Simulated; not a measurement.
# Charge state −1 of Ti_In in In2O3 (R-3c), part 2 of 2

How does the lattice of In2O3 (R-3c) respond to Ti_In at charge −1, and which states lie at the filling edge? The model is a cell of 80 host atoms with 1 In taken out and 1 Ti put in.

Plane-wave PAW DFT, r2SCAN; relaxation and single points of a defect supercell at fixed charge in a uniform background.

So far: The starting structure; Geometry, r2SCAN.

### Step 3. Single point on the relaxed structure

Level of this step: plane-wave PAW DFT, r2SCAN; single point of a charged defect supercell on the structure relaxed with r2SCAN; PAW set soft_1.

Defect states can disperse in a cell of this size, so the energy is taken again at a 2×2×2 shifted mesh, on the relaxed structure. This run also reports how far each state near the gap is spread.

The sampling is now a 2×2×2 shifted mesh.

File qm1.point/input.yaml:

```yaml
crystal:
  checkpoint: "../qm1.relax.run"
  host: checkpoint
total_charge: -1
basis:
  ecutwfc: 500
  xc_grid: 2
hamiltonian:
  xc: r2scan
  pseudopotentials: { kind: paw, paw: { folder: soft_1 } }
kpoints:
  mp_grid: { grid: [2, 2, 2], shift: [0.5, 0.5, 0.5] }
scf:
  occupations: { method: fermi_dirac, width: 0.01 }
  max_iter: 80
output:
  forces: true
  eigenvalues: true
  charged_corrections:
    epsilon: [5.22, 5.22, 4.98]
    static_epsilon: [12.14, 12.14, 15.15]
    defect_position: [0.428533, 0.428533, 0.428533]
  eigenstates: { localisation: true }
  populations: true
  band_densities: [{ bands: [v1, v1] }, { bands: [c1, c1] }]
  write_density: true
  write_potential: true
  volumetric_format: npy
checkpoint:
  read: "../qm1.relax.run"
  write: "../qm1.point.run"
  compress: false
  write_wavefunctions: false
  write_every: 100000
```

The run is started by

```console
> dft run input.yaml --threads 4 --pin off --max-ram 15073MiB --backend cpu --events-out ev --progress --plain --runs-dir out
```

Numbers of over 12 decimals in the logs are rounded to 6 here.

Log:

```text
[...]
Warning: at least one further symmetry operation maps every atom of the structure, as the run holds it, onto an atom to within 3.03e-5 (fractional), and is not used: no operation is sought that the atoms, as the run holds them, miss by more than 2.00e-5, [...]
crystal.checkpoint: the structure is that of <dir>, a `relax` run, at its step 6: its result, under r2scan at a charge of -1 e; 80 atoms read, 0 with a starting moment; crystal.structure_sha256 for this input is
[...]
Crystal: 80 atoms, lattice volume = 1020.616 Å³
Basis set: ecut = 500 eV, 25859 PW (Γ), exchange–correlation on 180×180×180 points (8 copies of the dense FFT grid, shifted against one another)
Bands: 432, of which v1, the nominal top of the filled ones, is band 352 counted from 1 (351 counted from 0)
Symmetry: 1 space group operations
[...]
k-points: 4 of 8 (time reversal used)
[...]
Stability of the state it starts from, as read at its close in the unpolarized treatment: not read negative (Ritz values of 1 − χ₀K, real part plus size of imaginary part, from 1.1 to 1.9, by its mixing steps under no symmetry)
[...]
SCF iter   7: F=-203777.883102 eV  HF=-203777.883102 eV  |F-HF|=1.08e-8  |Δ(HF+E_count)|=   3.60e-8  Δρ=2.83e-6  dr2=7.71e-8  dr2_τ=6.30e-9  ethr=1.42e-11  ⟨swp⟩=9.0  Hψ=11650  notcnv=0
SCF 1 converged in 7 iterations: F = -203777.883102 eV  dr2 = 7.71e-8
[...]
SCF converged after 7 iterations
Free energy (F): -203777.883102 eV
[...]
Internal energy: -203777.883102 eV  (E = F + TS)
E sigma→0 (E₀):  -203777.883102 eV
Fermi energy:    11.890272 eV
[...]
--- Forces (eV/Å), atoms counted from 1 ---
  atom   1  In     0.00054572    -0.00021686     0.00467050
  atom   2  Ti     0.00048400    -0.00040792     0.01550240
  [... 13 atoms left out ...]
  atom  16  O      0.00370421    -0.00180782    -0.02113145
  [... 2 atoms left out ...]
  atom  19  O     -0.02058627    -0.00690583    -0.00185014
  [... 7 atoms left out ...]
  atom  27  O     -0.00325123    -0.00231226    -0.02119954
  atom  28  O      0.00481141     0.02075939    -0.00153064
  [... 5 atoms left out ...]
  atom  34  In     0.00225472    -0.00307323     0.03454358
  [... 10 atoms left out ...]
  atom  45  O      0.00007091     0.00433794    -0.02105390
  [... 4 atoms left out ...]
  atom  50  O      0.01595554    -0.01417283    -0.00182823
  [... 3 atoms left out ...]
  atom  54  In     0.00135590     0.00386007     0.03453691
  [... 26 atoms left out ...]
  max |Σ_I F_I| component: 1.96e-4 eV/Å
[...]
F Makov-Payne    = n/a  (the rows are of the electrons' constant alone; dft place-levels tells what screens the charge)
[...]
--- Band table (eV) ---
[...]
[... further k-points left out ...]
--- Löwdin populations: 80 sites ---
  site symbol       q [e]
     0     In     11.7898
     1     Ti     10.4569
  [... 13 atoms left out ...]
    15      O      6.7978
  [... 2 atoms left out ...]
    18      O      6.7351
  [... 7 atoms left out ...]
    26      O      6.7978
    27      O      6.7351
  [... 5 atoms left out ...]
    33     In     11.7874
  [... 10 atoms left out ...]
    44      O      6.7977
  [... 4 atoms left out ...]
    49      O      6.7351
  [... 3 atoms left out ...]
    53     In     11.7874
  [... 26 atoms left out ...]
  spilling = 0.003674 (of n_electrons = 704.000000)
--- Band densities, each state counted as filled ---
  window                                       electrons  max residual (eV)  cut levels
  bands: [v1, v1]                               2.000000             3.4e-9           0
  bands: [c1, c1]                               2.000000             2.9e-5           0
```

Elapsed: 3.6 min, on 4 threads of Arm Neoverse V2, shared host; peak memory 9.6 GiB; 14 min of CPU time.

Under r2SCAN at a 2×2×2 shifted mesh the largest force component on this structure is 0.04 eV/Å.

States next to the filling edge at the first k-point, on the run's own zero (eigenstates.tsv). The participation number counts the atoms that a state is spread over, of 80; bands count from 0.

```tsv
spin	band	energy (eV)	occupation	participation	largest share on	share
both	346	8.349	2.00	42.9	O20	0.04
both	347	8.372	2.00	43.5	O16	0.04
both	348	8.384	2.00	42.1	O40	0.04
both	349	8.386	2.00	48.2	O25	0.03
both	350	8.401	2.00	34.9	O38	0.05
both	351	10.683	2.00	79.4	In71	0.01
both	352	12.200	0.00	4.6	Ti2	0.46
both	353	12.337	0.00	1.9	Ti2	0.71
both	354	12.347	0.00	1.9	Ti2	0.72
both	355	12.647	0.00	12.1	Ti2	0.27
both	356	13.560	0.00	36.9	Ti2	0.12
```

Under r2SCAN at the first k-point of a 2×2×2 shifted mesh, the highest filled state is spread over 79 of 80 atoms, and the lowest empty one, 1.52 eV above it, is spread over 5 of 80 atoms.

Valence electrons by atom (Löwdin), nearest atoms first, with the excess over far atoms of the same element, which can also hold differences between inequivalent host sites (the log counts sites from 0):

```tsv
atom	distance from the centre (Å)	electrons	excess
Ti2	0.03	10.457	-
O19	1.88	6.735	-0.056
O28	1.88	6.735	-0.056
O50	1.88	6.735	-0.056
O27	2.17	6.798	0.007
O16	2.17	6.798	0.007
O45	2.18	6.798	0.007
In1	3.14	11.790	0.011
```

Smooth density of the highest filled band in the ac plane at fractional y = 0.429, through the centre, with atoms of Ti and O and In within 0.45 Å of it.

Values in units of 1e-2 Å⁻³, 13 rows by 16 columns, each cell a mean:
```
0.3 0.1 0.1 0.1 0.1 0.2 0.0 0.1 0.2 0.1 0.1 0.0 0.1 0.3 0.0 0.1
0.4 0.2 0.1 0.1 0.1 0.1 0.2 0.1 0.3 0.2 0.1 0.1 0.1 0.1 0.2 0.1
0.2 0.2 0.2 0.3 0.3 0.2 0.1 0.1 0.2 0.2 0.1 0.2 0.3 0.2 0.1 0.1
0.6 0.1 0.1 0.1 0.1 0.2 0.1 0.3 0.4 0.1 0.1 0.1 0.2 0.2 0.1 0.3
0.2 0.1 0.1 0.1 0.7 0.3 0.1 0.1 0.2 0.1 0.1 0.1 0.8 0.4 0.1 0.1
0.1 0.1 0.2 0.1 0.1 0.2 0.1 0.1 0.1 0.1 0.2 0.1 0.1 0.2 0.1 0.1
0.2 0.1 0.1 0.1 0.1 0.5 0.9 0.3 0.1 0.1 0.1 0.1 0.1 0.2 0.1 0.3
0.3 0.1 0.1 0.0 0.1 0.2 1.5 1.9 0.3 0.1 0.1 0.1 0.1 0.2 0.0 0.0
0.3 0.2 0.1 0.2 0.1 0.1 0.2 0.4 0.3 0.1 0.1 0.2 0.2 0.1 0.2 0.2
0.2 0.1 0.1 0.1 0.2 0.2 0.1 0.2 0.2 0.1 0.1 0.1 0.2 0.2 0.1 0.2
0.6 0.1 0.1 0.1 0.4 0.1 0.1 0.2 0.5 0.1 0.1 0.1 0.4 0.2 0.1 0.2
0.1 0.1 0.2 0.1 0.4 0.4 0.1 0.1 0.0 0.1 0.2 0.1 0.4 0.4 0.1 0.1
0.2 0.1 0.2 0.2 0.1 0.1 0.2 0.2 0.1 0.1 0.1 0.1 0.1 0.2 0.2 0.3
```
Columns run along a (11.6 Å), rows up along c (11.6 Å). Atoms in or near the plane, at fractional coordinates: Ti at (0.43, 0.43), O at (0.27, 0.12), In at (0.43, 0.93), O at (0.30, 0.60), In at (0.93, 0.43), O at (0.77, 0.12), In at (0.93, 0.93), O at (0.77, 0.62).

Smooth density of the lowest empty band in the ac plane at fractional y = 0.429, through the centre, with atoms of Ti and O and In within 0.45 Å of it.

Ten steps, logarithmic in the rise over the least value, from '0' (0.00 Å⁻³) to '9' (0.53 Å⁻³), each cell a mean:
```
100000000011000111000000000010001
110000000001100011000000000000000
110000000000110011100000000000000
111001111000011111110000000000001
000001111111000011110001111100000
000000111111100000000000011110001
210000001111100111000000000010001
111001111111100011100000111000001
000001111211000000000000112100000
000011111111000000001110011100000
000011100011111110001111000000000
000000000124435421000000001111111
100000000125788752100000001110011
110000000014799964200000000110000
110000000013688874210000000011000
110000000001245354210001110000111
000000000000111112210001111100000
100000000000000111100000011100001
110000000000000111000000000000001
110000001100000011100000111100000
000000001111000000011100112100000
000011000111000000011110011100000
000011100000000000011111000000000
000000000011011110000000000001111
```
Columns run along a (11.6 Å), rows up along c (11.6 Å). Atoms in or near the plane, at fractional coordinates: Ti at (0.43, 0.43), O at (0.27, 0.12), In at (0.43, 0.93), O at (0.30, 0.60), In at (0.93, 0.43), O at (0.77, 0.12), In at (0.93, 0.93), O at (0.77, 0.62).

Electrostatic potential energy in the ac plane at fractional y = 0.429, through the centre, with atoms of Ti and O and In within 0.45 Å of it. With pseudopotentials it is smooth inside the atoms' cores, unlike the true potential.

Values in eV, 13 rows by 16 columns, each cell a mean:
```
  5  14  14  14  12  -5 -25 -20   5  14  14  13  12  -5 -25 -20
 -7  12  13  10   9   9 -10 -23  -7  12  13  10   9   9 -10 -23
  7  12  13   7  -1   6  11   6   7  12  13   8  -1   6  11   6
 -8  11  14  12   6   5  11   1  -6  12  14  12   4   6  12   1
  4   9  11  13  -9  -5  13  14   5   9  11  11 -13  -1  14  14
 14  12  10  12   7  -8   9  14  14  12  11  12  10   5  10  13
 12  14  14  13  12  -5 -18  -3  12  14  14  13  11  -6 -19  -5
 -3  13  14  12  11   2 -23 -25  -1  14  14  12  11   2 -22 -25
 -1  11  12   8   4  10   5  -8   0  12  12   7   4   9   4  -8
  5  13  14  10   1   4  12   2   4  13  14  10   0   4  12   4
 -9   9  13  11  -6   6  13   8  -5  10  13  11  -6   7  13   7
 14  11  10  12  -1  -2  13  14  13  10   9  12  -1  -1  13  14
 14  14  12  12  11   2  -2   8  14  13  12  12  11   2  -3   8
```
Columns run along a (11.6 Å; values clipped at the 3rd and 97th percentile), rows up along c (11.6 Å). Atoms in or near the plane, at fractional coordinates: Ti at (0.43, 0.43), O at (0.27, 0.12), In at (0.43, 0.93), O at (0.30, 0.60), In at (0.93, 0.43), O at (0.77, 0.12), In at (0.93, 0.93), O at (0.77, 0.62).

### Step 4. What came out

```yaml
charge: −1
total_moment: none, the run has no spin polarisation
energy_gained_in_the_first_finished_relaxation_of_this_state_as_set_up: 2.89 eV, from the randomly displaced start
largest_displacement_from_the_ideal_sites: 0.25 Å
neighbours_of_ti2: O 1.89, O 1.89, O 1.89, O 2.16, O 2.16, O 2.16 Å
move_of_ti2_off_its_site: 0.02 Å
highest_filled_state_at_the_first_k_point: spread over 79 of 80 atoms
lowest_empty_state_at_the_first_k_point: 1.52 eV above it, spread over 5 of 80 atoms
```

In words: At charge −1 the cell relaxes by 2.89 eV from its start (a figure that depends in part on that start) in its first finished relaxation; after the last one (r2SCAN) atoms stand up to 0.25 Å from the ideal sites; at the first k-point the highest filled state is spread over 79 of 80 atoms and the lowest empty one lies 1.52 eV above it. The energy fell by 2.886 eV from the randomly displaced start; against the sites as typed, O19 ends farthest off, by 0.25 Å, once the mean shift is taken out. Limits: r2SCAN makes the gap too small and tends to spread out bound carriers; spin–orbit coupling, which can matter with heavy atoms, is left out.

[Logs are printed without paths, hosts, clocks, repeated set-up lines and the standing remarks that a program may print on its own settings, such as how far it seeks lower states.]

[Hosts, paths, dates, database ids (printed as entryN), source tags and the programs' standing remarks are cut or masked in the printed files.]

[A defect's name tells the site on which it was built; relaxed atoms can leave that site.]

[For some hosts the program warned that the k-mesh of the response run may be too coarse for force constants and the static dielectric constant; such warnings are not shown here.]
